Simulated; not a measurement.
# CdPS3 (C2/m): the gap up the ladder of methods, part 2 of 2

What gap does each level of theory give for CdPS3 (C2/m), and in what time?

Density functionals, hybrids and G0W0, plane waves, PAW. Known limits of the many-body steps: finite bands, screening cutoff and k mesh; no spin-orbit coupling in G0W0; d shells not analysed.

So far. Step 5 (PBE0 on the 4×4×2 mesh): Over mesh and listed points the gap is 3.825 eV, from k = (-0.500, 0.500, 0.000) to k = Γ. The least direct gap found is 4.310 eV, at k = Γ. PBE0 against HSE06: 3.825 − 3.130 = +0.695 eV, with the same mesh, files and cutoff, and both edges at the same k points. Step 6 (G0W0@LDA, 4×4×2 mesh, 865 empty bands, screening to 150 …): Over 13 of 14 irreducible mesh points the G0W0 gap is 3.010 eV, from k = (-0.500, -0.500, 0.000) to k = Γ.

In doubt: masses and optical values from hybrid runs of this build are listed as unsure (steps 7, 8), which bears on the screening that GW takes from such a start.

## (7) G0W0@HSE06, 4×4×2 mesh, 402 empty bands, screening to 90 eV, PAW set soft_1 files

This step: G0W0 on HSE06, plane waves, PAW; PAW set soft_1.

Input file input.yaml:

```yaml
crystal:
  lattice:
    - [3.0560551965, -5.2941096503, -0.0068003025]
    - [3.0560551965, 5.2941096503, -0.0068003025]
    - [-1.9866538658, 0.0, 6.4138179339]
  atoms:
    - { symbol: Cd, position: [0.3322660722, 0.6677339278, 0.0] }
    - { symbol: Cd, position: [0.6677339278, 0.3322660722, 0.0] }
    - { symbol: P, position: [0.0566823479, 0.0566823479, 0.1739263278] }
    - { symbol: P, position: [0.9433176521, 0.9433176521, 0.8260736722] }
    - { symbol: S, position: [0.4036490254, 0.085201799, 0.2628025565] }
    - { symbol: S, position: [0.914798201, 0.5963509746, 0.7371974435] }
    - { symbol: S, position: [0.234917457, 0.234917457, 0.7408559568] }
    - { symbol: S, position: [0.765082543, 0.765082543, 0.2591440432] }
    - { symbol: S, position: [0.5963509746, 0.914798201, 0.7371974435] }
    - { symbol: S, position: [0.085201799, 0.4036490254, 0.2628025565] }
kpoints:
  mp_grid: { grid: [4, 4, 2] }
hamiltonian:
  xc: hse06
  pseudopotentials: { kind: paw, paw: { folder: soft_1 } }
scf:
  occupations: { method: fixed }
gw:
  n_empty_bands: 402
  ecut_chi: 90
  qp_bands: [v3, c3]
  qp_kpoints: band_edges
  screening: { model: contour_deformation }
```

Command:

```console
dft run input.yaml --threads 24 --pin off --max-ram 82944MiB --backend cuda --events-out ev --progress --plain --runs-dir out --devices 1 --max-vram 78GiB
```

Numbers of over 12 decimals in the logs are rounded to 6 here.

Log:

```text
GPUs: using 1 of 1 available (devices: 1).
[...]
Crystal: 10 atoms, lattice volume = 207.396 Å³
Basis set: ecut = 420 eV, 4025 PW (Γ)
Bands: 53, of which v1, the nominal top of the filled ones, is band 43 counted from 1 (42 counted from 0)
Symmetry: 4 space group operations
[...]
k-points: 14 of 32
[...]
5    43      6.0566   -19.3414     2.0360   -17.1707  0.7922     5.9218     5.9220  root
     5    44      9.9996    -8.5986    -3.7790   -12.6917  0.8234    10.3144    10.3137  root
     5    45     10.1962    -7.7864    -3.7656   -11.8629  0.8156    10.5080    10.5072  root
[...]
13    43      5.8345   -19.3003     2.1832   -16.9635  0.7893     5.6807     5.6810  root
    13    44     10.4466    -9.0254    -3.9872   -13.3870  0.8188    10.8222    10.8211  root
    13    45     10.5082    -9.2527    -3.9451   -13.6290  0.8035    10.9412    10.9394  root
    13    46     10.8205    -9.4320    -4.0100   -13.9007  0.7993    11.2813    11.2791  root
```

Elapsed: 33 s, on 1 × NVIDIA GB200 (shared by 2 runs) with 24 threads of Arm Neoverse V2, shared host; peak memory 2.4 GiB.

This step gave:

```yaml
bands_summed: 445
rpa_eps_infinity_on_this_mesh_eigenvalues: 3.955, 5.318, 5.323
plane_waves_in_the_screening_matrix: 409
g0w0_gap_over_the_corrected_points: 3.586 eV
k_of_the_valence_top: -0.5, -0.5, 0
k_of_the_conduction_bottom: 0, 0, 0
starting_gap_on_the_mesh: 3.130 eV
z_at_the_valence_top: 0.7918
z_at_the_conduction_bottom: 0.8193
least_direct_g0w0_gap_over_the_corrected_points: 4.066 eV
```

Over 13 of 14 irreducible mesh points the G0W0 gap is 3.586 eV, from k = (-0.500, -0.500, 0.000) to k = Γ. The HSE06 gap of this run on the mesh is 3.130 eV. The two states that bound the G0W0 gap lie that far apart at the start, so the correction of the gap is 3.586 − 3.130 = +0.456 eV. G0W0@HSE06 against G0W0@LDA with 445 bands (a further run, in the table below): 3.586 − 2.975 = +0.611 eV, with the same mesh, files and cutoffs, and both edges at the same k points.

## (8) G0W0@PBE0, 4×4×2 mesh, 402 empty bands, screening to 90 eV, PAW set soft_1 files

This step: G0W0 on PBE0, plane waves, PAW; PAW set soft_1.

Edit input.yaml of step 7 so:

```diff
@@ -19,3 +19,3 @@
 hamiltonian:
-  xc: hse06
+  xc: pbe0
   pseudopotentials: { kind: paw, paw: { folder: soft_1 } }
```

Log:

```text
GPUs: using 1 of 1 available (devices: 1).
[...]
Crystal: 10 atoms, lattice volume = 207.396 Å³
Basis set: ecut = 420 eV, 4025 PW (Γ)
Bands: 53, of which v1, the nominal top of the filled ones, is band 43 counted from 1 (42 counted from 0)
Symmetry: 4 space group operations
[...]
k-points: 14 of 32
[...]
5    43      5.6863   -19.3364     1.9289   -17.5449  0.8054     5.8237     5.8238  root
     5    44     10.3408    -8.5676    -3.6968   -12.3269  0.8341    10.4032    10.4032  root
     5    45     10.5413    -7.7574    -3.6716   -11.4934  0.8269    10.6058    10.6057  root
[...]
13    43      5.4553   -19.3137     2.0841   -17.3497  0.8026     5.5754     5.5755  root
    13    44     10.7952    -9.0006    -3.8965   -13.0204  0.8297    10.9186    10.9185  root
    13    45     10.8684    -9.2152    -3.8376   -13.2355  0.8158    11.0513    11.0510  root
    13    46     11.1894    -9.4141    -3.8975   -13.5194  0.8119    11.3976    11.3972  root
```

It took 31 s on 1 × NVIDIA GB200 (shared by 2 runs) with 24 threads; peak memory 2.3 GiB; 86 s of CPU time.

Numbers from this step:

```yaml
bands_summed: 445
rpa_eps_infinity_on_this_mesh_eigenvalues: 3.706, 4.884, 4.891
plane_waves_in_the_screening_matrix: 409
g0w0_gap_over_the_corrected_points: 3.779 eV
k_of_the_valence_top: -0.5, -0.5, 0
k_of_the_conduction_bottom: 0, 0, 0
starting_gap_on_the_mesh: 3.825 eV
z_at_the_valence_top: 0.8047
z_at_the_conduction_bottom: 0.8299
least_direct_g0w0_gap_over_the_corrected_points: 4.260 eV
```

Over 13 of 14 irreducible mesh points the G0W0 gap is 3.779 eV, from k = (-0.500, -0.500, 0.000) to k = Γ. The PBE0 gap of this run on the mesh is 3.825 eV. The two states that bound the G0W0 gap lie that far apart at the start, so the correction of the gap is 3.779 − 3.825 = −0.046 eV. G0W0@PBE0 against G0W0@HSE06 with 445 bands: 3.779 − 3.586 = +0.193 eV, with the same mesh, files and cutoffs, and both edges at the same k points. The program's warnings for this run: coarse exchange mesh.

## (9) The ladder

Each gap is the least one over the points named; times are wall times on shared hosts, not benchmarks. A G0W0 time includes the run's own self-consistent start. Runs with listed points see these and the mesh alone, so an edge that moves elsewhere is missed. Rows marked * are further runs, not shown as steps, whose inputs differ from the G0W0 step on the same start in the columns given; solver thresholds can differ too. Symmetry makes (-0.500, 0.500, 0.000) and (-0.500, -0.500, 0.000) one point.

```
     level   mesh       files, cutoff  bands summed, screening                            points  gap (eV)              valence top  conduction bottom  least direct gap (eV)   time
       LDA  4×4×4  soft_1 PAW, 420 eV                        -                     mesh and path     1.777   (-0.500, 0.500, 0.000)                  Γ                  2.259  3.2 s
   LDA+SOC  4×4×4  soft_1 PAW, 420 eV                        -            mesh and listed points     1.776   (-0.500, 0.500, 0.000)                  Γ                  2.253    4 s
     HSE06  4×4×2  soft_1 PAW, 420 eV                        -            mesh and listed points     3.130   (-0.500, 0.500, 0.000)                  Γ                  3.614  7.9 s
      PBE0  4×4×2  soft_1 PAW, 420 eV                        -            mesh and listed points     3.825   (-0.500, 0.500, 0.000)                  Γ                  4.310  8.5 s
 G0W0@LDA*  4×4×2  soft_1 PAW, 420 eV               185, 45 eV  13 of 14 irreducible mesh points     2.983  (-0.500, -0.500, 0.000)                  Γ                  3.466  5.4 s
 G0W0@LDA*  4×4×2  soft_1 PAW, 420 eV               445, 90 eV  13 of 14 irreducible mesh points     2.975  (-0.500, -0.500, 0.000)                  Γ                  3.446  7.7 s
  G0W0@LDA  4×4×2  soft_1 PAW, 420 eV              908, 150 eV  13 of 14 irreducible mesh points     3.010  (-0.500, -0.500, 0.000)                  Γ                  3.475   22 s
 G0W0@LDA*  2×2×2  soft_1 PAW, 420 eV               445, 90 eV     all 6 irreducible mesh points     2.957  (-0.500, -0.500, 0.000)                  Γ                  3.428  3.4 s
G0W0@HSE06  4×4×2  soft_1 PAW, 420 eV               445, 90 eV  13 of 14 irreducible mesh points     3.586  (-0.500, -0.500, 0.000)                  Γ                  4.066   33 s
 G0W0@PBE0  4×4×2  soft_1 PAW, 420 eV               445, 90 eV  13 of 14 irreducible mesh points     3.779  (-0.500, -0.500, 0.000)                  Γ                  4.260   31 s
```

## (10) Results

```
LDA, over mesh and path                                            : 1.777 eV
LDA+SOC, over mesh and listed points                               : 1.776 eV
HSE06, over mesh and listed points                                 : 3.130 eV
PBE0, over mesh and listed points                                  : 3.825 eV
G0W0@LDA (908 bands, 4×4×2), over 13 of 14 irreducible mesh points : 3.010 eV
G0W0@HSE06, over 13 of 14 irreducible mesh points                  : 3.586 eV
G0W0@PBE0, over 13 of 14 irreducible mesh points                   : 3.779 eV
known limits                                                       : finite bands, screening cutoff and k mesh; no spin-orbit coupling in G0W0; d shells not analysed
```

In words: The rows run from 1.776 eV (LDA+SOC) to 3.825 eV (PBE0). They differ in mesh, bands and screening cutoff of G0W0 and the points over which the gap was sought as well as in level, so only pairs that share these are like for like. LDA+SOC against LDA: 1.776 − 1.777 = −0.001 eV, with the same mesh, set of files (read in its fully relativistic form for the spin-orbit run) and cutoff, and both edges at the same k points. The spin-orbit run sees mesh and listed points alone, so its gap is an upper bound: the coupling can move an edge off these points, and the change over the zone, its sign included where it is small, is not known. PBE0 against HSE06: 3.825 − 3.130 = +0.695 eV, with the same mesh, files and cutoff, and both edges at the same k points. G0W0@HSE06 against G0W0@LDA with 445 bands: 3.586 − 2.975 = +0.611 eV, with the same mesh, files and cutoffs, and both edges at the same k points. G0W0@PBE0 against G0W0@HSE06 with 445 bands: 3.779 − 3.586 = +0.193 eV, with the same mesh, files and cutoffs, and both edges at the same k points. G0W0@LDA (908 bands, 4×4×2) moves the gap of its own start on the mesh by 3.010 − 1.777 = +1.233 eV, between the same two levels. Both edges that LDA shows over mesh and path lie at k points where levels were corrected. Levels at other points were not corrected, so a lower G0W0 gap elsewhere in the zone is not ruled out. G0W0@HSE06 moves the gap of its own start on the mesh by 3.586 − 3.130 = +0.456 eV, between the same two levels. Both edges that HSE06 shows over mesh and listed points lie at k points where levels were corrected. Levels at other points were not corrected, so a lower G0W0 gap elsewhere in the zone is not ruled out. G0W0@PBE0 moves the gap of its own start on the mesh by 3.779 − 3.825 = −0.046 eV, between the same two levels. Both edges that PBE0 shows over mesh and listed points lie at k points where levels were corrected. Levels at other points were not corrected, so a lower G0W0 gap elsewhere in the zone is not ruled out. What spin-orbit coupling does to the G0W0 levels was not computed, so no sum with the G0W0 gap is formed. For G0W0@LDA: from 185 bands and 45 eV to 908 bands and 150 eV the gap moves by 3.010 − 2.983 = +0.027 eV (rung by rung 2.983, 2.975, 3.010 eV); bands and screening cutoff rise together, so their parts are not told apart. The gap turns back along the series (2.983, 2.975, 3.010 eV), so no line is drawn and the limit is not known. The other G0W0 rows are shown at one basis each (445 bands), so their distance from the limit is not known here. With the 2×2×2 mesh in place of the 4×4×2 mesh and all else as in the G0W0@LDA row with 445 bands, the gap differs by 2.957 − 2.975 = −0.018 eV, and that of the start by 1.763 − 1.777 = −0.014 eV. For G0W0@PBE0: the program's warnings for this run: coarse exchange mesh. The G0W0 runs are scalar-relativistic. One-shot GW is known to converge slowly in bands for compounds with shallow d shells. The cell holds Cd; the filling of the d shell and its place against the gap were not analysed here. G0W0@LDA runs of this series with other atomic data on the same mesh, not shown as steps, give 2.962 eV (hard PAW, 600 eV, 445 bands, screening to 90 eV; the table's row with the same empty bands and screening cutoff has 2.975 eV); where bands and cutoffs differ too, the part of the files is not isolated.

[Paths, hosts, dates, memory and timing lines, banners, echoed tables and standing remarks are left out of the program output.]

[Logs are printed without paths, hosts, clocks, repeated set-up lines and the standing remarks that a program may print on its own settings, such as how far it seeks lower states.]

[Runs of the session that timed out or met a known fault of the program may be left out.]

[Cells called generated may have been cut or substituted from an entry of the Crystallography Open Database or the Materials Project.]

[Hosts, paths, dates, database ids (printed as entryN), source tags and the programs' standing remarks are cut or masked in the printed files.]

[Where an RPA ε∞ is given, it is that of the G0W0 mesh and is not shown converged in it. Names of k-points follow the symmetry that the program found, which can be lower than the space group named. Band edges on a path are those of the sampled points; other points can move an edge, and change direct to indirect where valleys lie close.]

[Hybrid gaps are those of their k-mesh and are not shown converged in it.]
